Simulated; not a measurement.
# Charge state −1 of V_O (site 2) in NbInO4 (P2/c), part 2 of 2

One charge state (−1) of a vacancy in NbInO4 (P2/c), run in a cell of 24 host atoms with 1 O taken out.

Plane-wave PAW DFT, PBEsol; relaxation and single points of a defect supercell at fixed charge in a uniform background.

So far: Starting point; Relaxation, PBEsol.

## 3. Single point on the relaxed structure

Level of this step: plane-wave PAW DFT, PBEsol; single point of a charged defect supercell on the structure relaxed with PBEsol; PAW set soft_1.

The relaxed structure is kept and the sampling changed to a 2×2×2 shifted mesh. This run also reports how far each state near the gap is spread, and the spin density at the nuclei.

The sampling is now a 2×2×2 shifted mesh.

File qm1_M1.point/input.yaml:

```yaml
crystal:
  checkpoint: "../qm1_M1.relax.run"
  host: checkpoint
total_charge: -1
basis:
  ecutwfc: 420
  xc_grid: 2
hamiltonian:
  xc: pbesol
  pseudopotentials: { kind: paw, paw: { folder: soft_1 }, xc_functional: pbe }
kpoints:
  mp_grid: { grid: [2, 2, 2], shift: [0.5, 0.5, 0.5] }
magnetization:
  spin_polarized: true
  initial_magnetization: 1
  spin_locking: { lock_magnetization: hard }
scf:
  occupations: { method: fermi_dirac, width: 0.01 }
  max_iter: 100
output:
  forces: true
  eigenvalues: true
  charged_corrections:
    epsilon: [[5.36, 0.0, 0.09], [0.0, 5.11, 0.0], [0.09, 0.0, 5.57]]
    static_epsilon: [[21.05, 0.0, 3.55], [0.0, 17.26, 0.0], [3.55, 0.0, 24.45]]
    defect_position: [0.130272, 0.770561, 0.48899]
  eigenstates: { localisation: true }
  populations: true
  efg: {}
  band_densities: [{ bands: [v1, v1] }, { bands: [c1, c1] }]
  write_density: true
  write_potential: true
  volumetric_format: npy
checkpoint:
  read: "../qm1_M1.relax.run"
  write: "../qm1_M1.point.run"
  compress: false
  write_wavefunctions: false
  write_every: 100000
```

Command:

```bash
> dft run input.yaml --threads 4 --pin off --max-ram 15073MiB --backend cpu --events-out ev --progress --plain --runs-dir out
```

Numbers of over 12 decimals in the logs are rounded to 6 here.

Log:

```text
[...]
crystal.checkpoint: the structure is that of <dir>, a `relax` run, at its step 13: its result, under pbesol at a charge of -1 e; 23 atoms read, 0 with a starting moment; crystal.structure_sha256 for this input is
Nb, In: output.efg is read without spin–orbit coupling, which moves field gradients at and beside such atoms by some per cent and up to a factor of two; PAW files take it under magnetization.noncollinear and magnetization.spin_orbit
[...]
Crystal: 23 atoms, lattice volume = 289.109 Å³
Basis set: ecut = 420 eV, 5665 PW (Γ), exchange–correlation on 108×96×108 points (8 copies of the dense FFT grid, shifted against one another)
Bands: 121, of which v1, the nominal top of the filled ones, is band 98 counted from 1 (97 counted from 0)
Symmetry: 1 space group operations
[...]
k-points: 4 of 8 (time reversal used)
[...]
Stability of the state it starts from, as read at its close in the collinear treatment: not read negative (Ritz values of 1 − χ₀K, real part plus size of imaginary part, from 1.1 to 1.2, by its mixing steps under no symmetry); [...]
Starting moments: Σ|m| = 1 μB on 23 of 23 sites; this step starts from the density that it was given
[...]
iter 1 solved again at ethr=2.55e-5 eV; its pass at ethr=3.10e-3 eV (dr2=4.97e-2 eV) is discarded
[...]
SCF iter  11: F=-48496.743515 eV  HF=-48496.743515 eV  |F-HF|=1.96e-10  |Δ(HF+E_count)|=   1.20e-9  Δρ=5.12e-7 (↑5.12e-7 ↓4.25e-7)  dr2=2.91e-9  dr2_m=1.10e-10  M=1.000 μB ∫|m|=1.084 μB  ethr=1.60e-11  ⟨swp⟩=7.0  Hψ=5041  notcnv=0
SCF 1 converged in 11 iterations: F = -48496.743515 eV  dr2 = 2.91e-9
[...]
SCF converged after 11 iterations
[...]
Magnetization: 1.0000 μB (98.0000 up, 97.0000 down)
Absolute magnetization: 1.0851 μB (∫|ρ↑−ρ↓|, with the PAW one-centre terms)
[...]
Per-site moments (μB) at R_I (Å): [(0.207586, 0.743839), (0.028778, 0.777899), (0.029102, 0.772393), [... 20 left out ...]
Free energy (F): -48496.743515 eV
[...]
Internal energy: -48496.743484 eV  (E = F + TS)
E sigma→0 (E₀):  -48496.743499 eV
Entropy (-TS):   -0.000031 eV (-0.001 meV/atom)
Fermi energy:    11.869104 (↑ 11.885007, ↓ 11.034623) eV
[...]
--- Forces (eV/Å), atoms counted from 1 ---
  atom   1  Nb     0.41016029     0.40109511     0.02259688
  atom   2  Nb    -0.08651175     0.39655470     0.17659580
  [... 3 atoms left out ...]
  atom   6  In    -0.01407093     0.07205466     0.02131039
  atom   7  In    -0.11185077     0.13656832    -0.11155616
  [... 1 atom left out ...]
  atom   9  O     -0.03048945    -0.08558696    -0.13402983
  atom  10  O     -0.07898311    -0.13173504    -0.04302292
  [... 1 atom left out ...]
  atom  12  O      0.13754157    -0.04691224     0.51203900
  atom  13  O     -0.09363935     0.12087725    -0.05633520
  atom  14  O      0.10264726     0.10248772     0.08739374
  [... 1 atom left out ...]
  atom  16  O     -0.09983959    -0.23506448    -0.04546601
  [... 5 atoms left out ...]
  atom  22  O      0.01636376     0.34504841    -0.06498324
  [... 1 atom left out ...]
  max |Σ_I F_I| component: 1.49e-5 eV/Å
--- PAW observables at the nuclei: V_zz in 10²¹ V/m², potentials from the cell's mean, atoms counted from 1 ---
  atom   1  Nb V_zz =   +14.280077   η = 0.4196   by run symmetry: allowed
            electrostatic potential = -6136.334332 V   contact ρ = 561186.315602 e/Å³   contact ρ_s (e/Å³): all electrons -0.702089, valence -0.402101
  [... 8 lines on atoms farther from the defect left out ...]
  atom   6  In V_zz =    +6.540588   η = 0.6507   by run symmetry: allowed
[...]
atom   7  In V_zz =    +8.252560   η = 0.7345   by run symmetry: allowed
[...]
atom   9  O  V_zz =    +3.987779   η = 0.3437   by run symmetry: allowed
[...]
atom  10  O  V_zz =    -4.238026   η = 0.6139   by run symmetry: allowed
[...]
atom  12  O  V_zz =    +2.774024   η = 0.9630   by run symmetry: allowed
[...]
atom  13  O  V_zz =    -2.351497   η = 0.5157   by run symmetry: allowed
[...]
atom  14  O  V_zz =    -3.255556   η = 0.5059   by run symmetry: allowed
[...]
atom  16  O  V_zz =    +4.879051   η = 0.7903   by run symmetry: allowed
[...]
atom  22  O  V_zz =    +5.221697   η = 0.5931   by run symmetry: allowed
[...]
F Makov-Payne    = n/a  (the rows are of the electrons' constant alone; dft place-levels tells what screens the charge)
[...]
--- Band table (eV; the first three rows and the last of 8) ---
[...]
[... further k-points left out ...]
--- Löwdin populations: 23 sites ---
  site symbol       q [e]    m [muB]
     0     Nb     11.7320     0.5487
     1     Nb     11.4957     0.0599
  [... 3 atoms left out ...]
     5     In     12.0613     0.0550
     6     In     12.4611     0.0351
  [... 1 atom left out ...]
     8      O      6.6111     0.0049
     9      O      6.6461     0.0069
  [... 1 atom left out ...]
    11      O      6.6091     0.0077
    12      O      6.5499    -0.0213
    13      O      6.6267     0.0030
  [... 1 atom left out ...]
    15      O      6.6682     0.0092
  [... 5 atoms left out ...]
    21      O      6.6863    -0.0013
  [... 1 atom left out ...]
  spilling = 0.004526 (of n_electrons = 195.000000)
--- Band densities, each state counted as filled ---
  window                                       electrons  max residual (eV)  cut levels
  bands: [v1, v1]                    1.000000 + 1.000000             9.3e-5           0
  bands: [c1, c1]                    1.000000 + 1.000000             9.9e-5           0
```

It took 26 s on 4 threads of Arm Neoverse V1, shared host; peak memory 1.1 GiB.

Under PBEsol at a 2×2×2 shifted mesh the largest force component on this structure is 0.54 eV/Å, so it isn't at rest in these settings.

From eigenstates.tsv, first k-point; energies on the run's zero. The participation number counts the atoms that a state is spread over, of 23; bands count from 0.

```csv
spin,band,energy (eV),occupation,participation,largest share on,share
down,91,8.071,1.00,15.5,O19,0.09
down,92,8.136,1.00,11.8,O22,0.20
down,93,8.200,1.00,12.0,O23,0.15
down,94,8.332,1.00,8.8,O18,0.26
down,95,8.348,1.00,10.9,O19,0.15
down,96,9.894,1.00,7.9,In7,0.30
down,97,12.034,0.00,12.9,Nb4,0.15
down,98,12.454,0.00,10.8,Nb1,0.19
down,99,12.514,0.00,8.3,Nb3,0.26
down,100,12.653,0.00,7.4,Nb1,0.31
down,101,12.723,0.00,6.4,Nb3,0.35
up,92,8.128,1.00,11.9,O22,0.20
up,93,8.191,1.00,12.1,O23,0.14
up,94,8.315,1.00,9.2,O18,0.21
up,95,8.333,1.00,12.9,O13,0.13
up,96,9.815,1.00,8.2,In7,0.29
up,97,11.724,1.00,5.1,Nb1,0.41
up,98,12.153,0.00,9.7,Nb1,0.23
up,99,12.438,0.00,11.1,Nb3,0.19
up,100,12.461,0.00,11.0,Nb3,0.20
up,101,12.659,0.00,6.2,Nb3,0.35
up,102,12.742,0.00,11.6,Nb2,0.17
```

Under PBEsol at the first k-point of a 2×2×2 shifted mesh, the highest filled state is spin up, spread over 5 of 23 atoms, and the lowest empty one, 0.31 eV above it, is spin down, spread over 13 of 23 atoms.

Valence electrons by atom (Löwdin), nearest atoms first, with the excess over far atoms of the same element, which can also hold differences between inequivalent host sites (the log counts sites from 0):

```csv
atom,distance from the centre (Å),electrons,excess
In7,1.57,12.461,0.538
Nb1,1.98,11.732,0.233
In6,2.24,12.061,0.138
O22,2.74,6.686,0.052
O13,2.75,6.550,-0.084
O10,2.86,6.646,0.012
O14,2.87,6.627,-0.008
O16,2.89,6.668,0.034
```

The largest moments in the atoms' spheres: Nb1 0.21, Nb4 0.06, O19 0.03, Nb3 0.03, Nb2 0.03, O13 -0.02 μB.

Isotropic hyperfine couplings from the contact spin densities (Fermi contact term with core polarisation, no dipolar part), the largest:

```csv
atom,isotope,distance from the centre (Å),contact spin density (e/Å³),A (MHz)
In6,115In,2.24,7.77,1134.2
In7,115In,1.57,3.05,445.8
In8,115In,3.57,2.95,430.3
In5,115In,4.16,2.39,349.6
Nb1,93Nb,1.98,-0.702,-114.2
Nb4,93Nb,4.00,-0.242,-39.4
Nb3,93Nb,3.37,0.184,30.0
Nb2,93Nb,3.90,-0.122,-19.8
O10,17O,2.86,0.201,-18.1
O23,17O,3.03,0.132,-11.9
```

Spin density in the ab plane at fractional z = 0.489, through the centre, with atoms of Nb and In and O within 0.45 Å of it.

Values in e/Å³, 10 rows by 16 columns, each cell a mean:
```
0.00 0.00 0.00 0.00 0.00 0.00 0.00 0.00 0.00 0.00 0.00 0.00 0.00 0.00 0.01 0.01
0.01 0.00 0.00 0.00 0.00 0.00 0.00 0.00 0.00 0.00 0.00 0.00 0.00 0.00 0.01 0.01
0.01 0.01 0.00 0.00 0.01 0.01 0.00 0.00 0.00 0.00 0.00 0.00 0.00 0.00 0.00 0.01
0.01 0.02 0.02 0.01 0.03 0.03 0.01 0.00 0.01 0.02 0.01 0.02 0.01 0.00 0.00 0.00
0.00 0.01 0.03 0.03 0.08 0.15 0.03 0.00 0.00 0.01 0.03 0.02 0.02 0.01 0.00 0.00
0.00 0.00 0.00 0.01 0.03 0.10 0.11 0.03 0.00 0.00 0.02 0.04 0.02 0.02 0.01 0.00
0.00 0.00 0.00 0.00 0.01 0.04 0.16 0.09 0.01 0.00 0.00 0.01 0.00 0.00 0.00 0.00
0.00 0.00 0.00 0.00 0.00 0.00 0.01 0.01 0.01 0.00 0.00 0.00 0.00 0.01 0.00 0.00
0.00 0.00 0.00 0.00 0.00 0.00 0.00 0.00 0.00 0.00 0.00 0.00 0.00 0.00 0.00 0.00
0.00 0.00 0.00 0.00 0.00 0.00 0.00 0.00 0.00 0.00 0.00 0.00 0.00 0.00 0.00 0.00
```
Columns run along a (7.7 Å), rows up along b (7.0 Å). Atoms in or near the plane, at fractional coordinates: Nb at (0.29, 0.45), Nb at (0.73, 0.53), In at (0.78, 0.96), In at (0.22, 0.94), O at (0.85, 0.23).

Valence density in the ab plane at fractional z = 0.489, through the centre, with atoms of Nb and In and O within 0.45 Å of it. It is the smooth field of the valence electrons, not physical close to the nuclei.

Values in units of 1e0 e/Å³, 10 rows by 16 columns, each cell a mean:
```
0.2 0.6 4.2 8.5 5.4 1.0 0.2 0.3 0.3 0.1 0.1 0.9 4.2 5.9 2.4 0.4
0.2 0.2 0.7 2.6 3.2 1.1 0.3 0.3 0.5 0.3 0.1 0.2 0.5 1.1 0.8 0.3
0.1 0.1 0.2 0.3 0.3 0.3 0.2 0.1 0.2 0.3 0.3 0.3 0.4 0.4 0.2 0.1
0.1 0.1 0.2 0.3 0.4 0.2 0.2 0.2 0.2 0.7 2.1 2.1 1.0 0.7 0.4 0.1
0.1 0.2 0.3 1.5 3.3 2.5 0.7 0.3 0.3 0.7 3.3 5.0 3.7 1.0 0.3 0.1
0.1 0.3 0.7 1.4 3.6 4.8 2.8 0.5 0.3 0.2 0.7 2.4 3.0 1.3 0.2 0.1
0.1 0.2 0.6 0.8 0.9 1.6 1.5 0.5 0.2 0.1 0.1 0.3 1.1 1.8 1.0 0.2
0.2 0.1 0.1 0.2 0.2 0.1 0.2 0.3 0.2 0.1 0.1 0.2 0.8 3.7 4.5 1.3
0.3 0.2 0.2 0.1 0.1 0.0 0.1 0.2 0.2 0.2 0.2 0.4 0.6 0.9 1.6 1.0
0.2 0.7 2.7 2.8 0.8 0.1 0.1 0.1 0.1 0.1 0.3 1.9 4.6 3.2 0.7 0.3
```
Columns run along a (7.7 Å), rows up along b (7.0 Å). Atoms in or near the plane, at fractional coordinates: Nb at (0.29, 0.45), Nb at (0.73, 0.53), In at (0.78, 0.96), In at (0.22, 0.94), O at (0.85, 0.23).

Electrostatic potential energy in the ab plane at fractional z = 0.489, through the centre, with atoms of Nb and In and O within 0.45 Å of it. With pseudopotentials it is smooth inside the atoms' cores, unlike the true potential.

Ten even steps from '0' (-48 eV) to '9' (15 eV), each cell a mean:
```
9853333699999986333358
9874333589999998633358
9986433579999999865568
9998755689999999988788
9999988899999999999999
9999999999998777899999
9998888899997533578999
9998655689997300148999
9998510258998400016899
9998510016899720004799
9998620004799863114799
9998762003799987656899
9999887545799999875699
9999999888899999963369
9999999999999999984237
9999999999999998887447
9988899999999987668889
9865578999999975335789
9743346899999985333479
```
Columns run along a (7.7 Å; values clipped at the 3rd and 97th percentile), rows up along b (7.0 Å). Atoms in or near the plane, at fractional coordinates: Nb at (0.29, 0.45), Nb at (0.73, 0.53), In at (0.78, 0.96), In at (0.22, 0.94), O at (0.85, 0.23).

## 4. Single point

The energy is taken again at a 2×2×2 shifted mesh, on the same structure.

qm1_M1.s4/input.yaml, as its differences from qm1_M1.point/input.yaml of step 3:

```diff
@@ -19,2 +19,3 @@
   max_iter: 100
+  eigensolver: { kind: davidson }
 output:
@@ -26,12 +27,4 @@
     defect_position: [0.130272, 0.770561, 0.48899]
-  eigenstates: { localisation: true }
-  populations: true
-  efg: {}
-  band_densities: [{ bands: [v1, v1] }, { bands: [c1, c1] }]
-  write_density: true
-  write_potential: true
-  volumetric_format: npy
 checkpoint:
-  read: "../qm1_M1.relax.run"
-  write: "../qm1_M1.point.run"
+  write: "../qm1_M1.s4.run"
   compress: false
```

Log:

```text
[...]
Crystal: 23 atoms, lattice volume = 289.109 Å³
Basis set: ecut = 420 eV, 5665 PW (Γ), exchange–correlation on 108×96×108 points (8 copies of the dense FFT grid, shifted against one another)
Bands: 121, of which v1, the nominal top of the filled ones, is band 98 counted from 1 (97 counted from 0)
Symmetry: 1 space group operations
[...]
k-points: 4 of 8 (time reversal used)
[...]
Starting moments: Σ|m| = 1 μB on 1 of 23 sites
[...]
SCF iter  15: F=-48496.743515 eV  HF=-48496.743515 eV  |F-HF|=1.75e-10  |Δ(HF+E_count)|=   1.31e-9  Δρ=2.76e-7 (↑2.76e-7 ↓2.69e-7)  dr2=9.68e-10  dr2_m=5.17e-12  M=1.000 μB ∫|m|=1.084 μB  ethr=1.34e-11  ⟨swp⟩=2.8  Hψ=1759  notcnv=0
SCF 1 converged in 15 iterations: F = -48496.743515 eV  dr2 = 9.68e-10
[...]
Fermi energy:    11.869106 (↑ 11.885009, ↓ 11.034622) eV
[...]
--- Forces (eV/Å), atoms counted from 1 ---
  atom   1  Nb     0.41015927     0.40111027     0.02259570
  atom   2  Nb    -0.08651274     0.39655134     0.17659634
  [... 3 atoms left out ...]
  atom   6  In    -0.01407383     0.07206121     0.02131272
  atom   7  In    -0.11185288     0.13655517    -0.11156427
  [... 1 atom left out ...]
  atom   9  O     -0.03048700    -0.08558124    -0.13402499
  atom  10  O     -0.07899248    -0.13173770    -0.04302888
  [... 1 atom left out ...]
  atom  12  O      0.13754376    -0.04691192     0.51203820
  atom  13  O     -0.09365432     0.12086027    -0.05634342
  atom  14  O      0.10264096     0.10247852     0.08738662
  [... 1 atom left out ...]
  atom  16  O     -0.09984085    -0.23507137    -0.04545669
  [... 5 atoms left out ...]
  atom  22  O      0.01635294     0.34505110    -0.06498568
  [... 1 atom left out ...]
  max |Σ_I F_I| component: 1.89e-5 eV/Å
[...]
--- Band table (eV; the first three rows and the last of 8) ---
[...]
[... further k-points left out ...]
[key lines of the parts left out:]
SCF converged after 15 iterations
Magnetization: 1.0000 μB (98.0000 up, 97.0000 down)
Free energy (F): -48496.743515 eV
```

Wall time 30 s (4 threads); peak memory 1.1 GiB; 1.9 min of CPU time.

Under PBEsol at a 2×2×2 shifted mesh the largest force component on this structure is 0.54 eV/Å, so it isn't at rest in these settings. Filled and empty levels lie 0.11 eV apart.

The largest moments in the atoms' spheres: Nb1 0.21, Nb4 0.06, O19 0.03, Nb3 0.03, Nb2 0.03, O13 -0.02 μB.

## 5. Single point on the relaxed structure

The energy is taken again at a 2×2×2 shifted mesh, on the same structure.

qm1_M1.s5/input.yaml, as its differences from qm1_M1.s4/input.yaml of step 4:

```diff
@@ -19,3 +19,3 @@
   max_iter: 100
-  eigensolver: { kind: davidson }
+  mixing: { algorithm: broyden }
 output:
@@ -28,3 +28,3 @@
 checkpoint:
-  write: "../qm1_M1.s4.run"
+  write: "../qm1_M1.s5.run"
   compress: false
```

Log:

```text
[...]
Warning: This run holds its total moment fixed (magnetization.spin_locking.lock_magnetization: hard) and mixes its density by anderson or broyden (scf.mixing.algorithm, typed or taken by auto). [...]
[...]
Crystal: 23 atoms, lattice volume = 289.109 Å³
Basis set: ecut = 420 eV, 5665 PW (Γ), exchange–correlation on 108×96×108 points (8 copies of the dense FFT grid, shifted against one another)
Bands: 121, of which v1, the nominal top of the filled ones, is band 98 counted from 1 (97 counted from 0)
Symmetry: 1 space group operations
[...]
k-points: 4 of 8 (time reversal used)
[...]
Starting moments: Σ|m| = 1 μB on 1 of 23 sites
[...]
Fermi energy:    11.869103 (↑ 11.885009, ↓ 11.034615) eV
[...]
--- Forces (eV/Å), atoms counted from 1 ---
  atom   1  Nb     0.41015587     0.40112355     0.02260021
  atom   2  Nb    -0.08650871     0.39655626     0.17659704
  [... 3 atoms left out ...]
  atom   6  In    -0.01407723     0.07207197     0.02132336
  atom   7  In    -0.11184371     0.13655153    -0.11155792
  [... 1 atom left out ...]
  atom   9  O     -0.03048629    -0.08558110    -0.13402446
  atom  10  O     -0.07899347    -0.13173880    -0.04303160
  [... 1 atom left out ...]
  atom  12  O      0.13754372    -0.04691419     0.51203954
  atom  13  O     -0.09364915     0.12086566    -0.05634163
  atom  14  O      0.10264302     0.10248218     0.08738671
  [... 1 atom left out ...]
  atom  16  O     -0.09984302    -0.23506889    -0.04545196
  [... 5 atoms left out ...]
  atom  22  O      0.01635245     0.34504693    -0.06498463
  [... 1 atom left out ...]
  max |Σ_I F_I| component: 1.09e-5 eV/Å
[...]
--- Band table (eV; the first three rows and the last of 8) ---
[...]
[... further k-points left out ...]
[key lines of the parts left out:]
SCF converged after 17 iterations
Magnetization: 1.0000 μB (98.0000 up, 97.0000 down)
Free energy (F): -48496.743515 eV
```

Elapsed: 26 s, on 4 threads; peak memory 1.1 GiB; 1.7 min of CPU time.

Under PBEsol at a 2×2×2 shifted mesh the largest force component on this structure is 0.54 eV/Å, so it isn't at rest in these settings. Filled and empty levels lie 0.11 eV apart.

The largest moments in the atoms' spheres: Nb1 0.21, Nb4 0.06, O19 0.03, Nb3 0.03, Nb2 0.03, O13 -0.02 μB.

## 6. A series in threads

qm1_M1.s0/input.yaml, as its differences from qm1_M1.s5/input.yaml of step 5:

```diff
@@ -19,3 +19,2 @@
   max_iter: 100
-  mixing: { algorithm: broyden }
 output:
@@ -28,3 +27,3 @@
 checkpoint:
-  write: "../qm1_M1.s5.run"
+  write: "../qm1_M1.s0.run"
   compress: false
```

Single points on the same structure, on Arm Neoverse V1, shared host:

```csv
setting,threads,energy less the last (eV),largest force (eV/Å),SCF cycles,time,peak memory (GiB)
1,1,0.0000,0.540,14,86 s,0.79
2,2,0.0000,0.540,14,44 s,0.81
4,4,0.0000,0.540,14,23 s,1.1
8,4,0.0000,0.540,14,23 s,1.1
```

From the caveats of place-levels on the PBEsol run of this state at a 2×2×2 shifted mesh, each cut to its opening words:

- charge −1 (1 μB): it parts from the run at its places by a charge that spreads by about 1.9 Å along one vector (1.1 Å or more is wide), by its potential at epsilon [[5.36, 0, [...]
- charge −1 (1 μB): a band-filling correction moves a carrier to the host's band edge, which changes its energy by -0.137 eV
- charge −1 (1 μB): its alignment with the host at atomic sites is doubtful: the cell is too small to show whether the defect's potential has decayed: take a larger one
- charge −1 (1 μB): the host's ions (past the first shell or, of a walk that freed a part, those that it held) aren't shown at rest: they stand up to 0.229 Å off their sites, 0.16 [...]

## 7. Summary of results

```
charge                                                                 : −1
total moment                                                           : 1.00 μB, locked in the input
energy gained in the first finished relaxation of this state as set up : 1.18 eV, from the randomly displaced start
largest displacement from the ideal sites                              : 0.64 Å
atoms nearest to the centre                                            : In 1.57, Nb 1.98, In 2.24, O 2.74, O 2.75, O 2.86, O 2.87, O 2.89, O 2.90 Å
highest filled state at the first k-point                              : spin up, spread over 5 of 23 atoms
lowest empty state at the first k-point                                : 0.31 eV above it, spin down, spread over 13 of 23 atoms
```

At charge −1 the cell relaxes by 1.18 eV from its start (a figure that depends in part on that start) in its first finished relaxation; after the last one (PBEsol) atoms stand up to 0.64 Å from the ideal sites; at the first k-point the highest filled state is spread over 5 of 23 atoms and the lowest empty one lies 0.31 eV above it. place-levels (PBEsol) holds charge −1 at 1 μB, and puts (0/−1) at 3.35 eV (with band filling) above the valence top, with a gap of 3.14 eV. The energy fell by 1.184 eV from the randomly displaced start; against the sites as typed, In7 ends farthest off, by 0.64 Å, once the mean shift is taken out. Under PBEsol at a 2×2×2 shifted mesh the largest force component on this structure is 0.54 eV/Å, so it isn't at rest in these settings. Against a neutral run at the same places, place-levels reads the difference in charge as wide (1.85 Å where it is widest against the cell, wide from 1.05 Å); the carrier so read can be that of either run. Under PBEsol at a 2×2×2 shifted mesh, the place-levels run that reads this state adds a band-filling term of -0.14 eV, which it does where it finds carriers beyond a band edge of the host. What this leaves open: the images are only 7.0 Å apart; PBEsol makes the gap too small and tends to spread out bound carriers; spin–orbit coupling, which can matter with heavy atoms, is left out; force components of up to 0.54 eV/Å remain in a run at the final settings.

[Logs are printed without paths, hosts, clocks, repeated set-up lines and the standing remarks that a program may print on its own settings, such as how far it seeks lower states.]

[Hosts, paths, dates, database ids (printed as entryN), source tags and the programs' standing remarks are cut or masked in the printed files.]

[A defect's name tells the site on which it was built; relaxed atoms can leave that site.]

[For some hosts the program warned that the k-mesh of the response run may be too coarse for force constants and the static dielectric constant; such warnings are not shown here.]
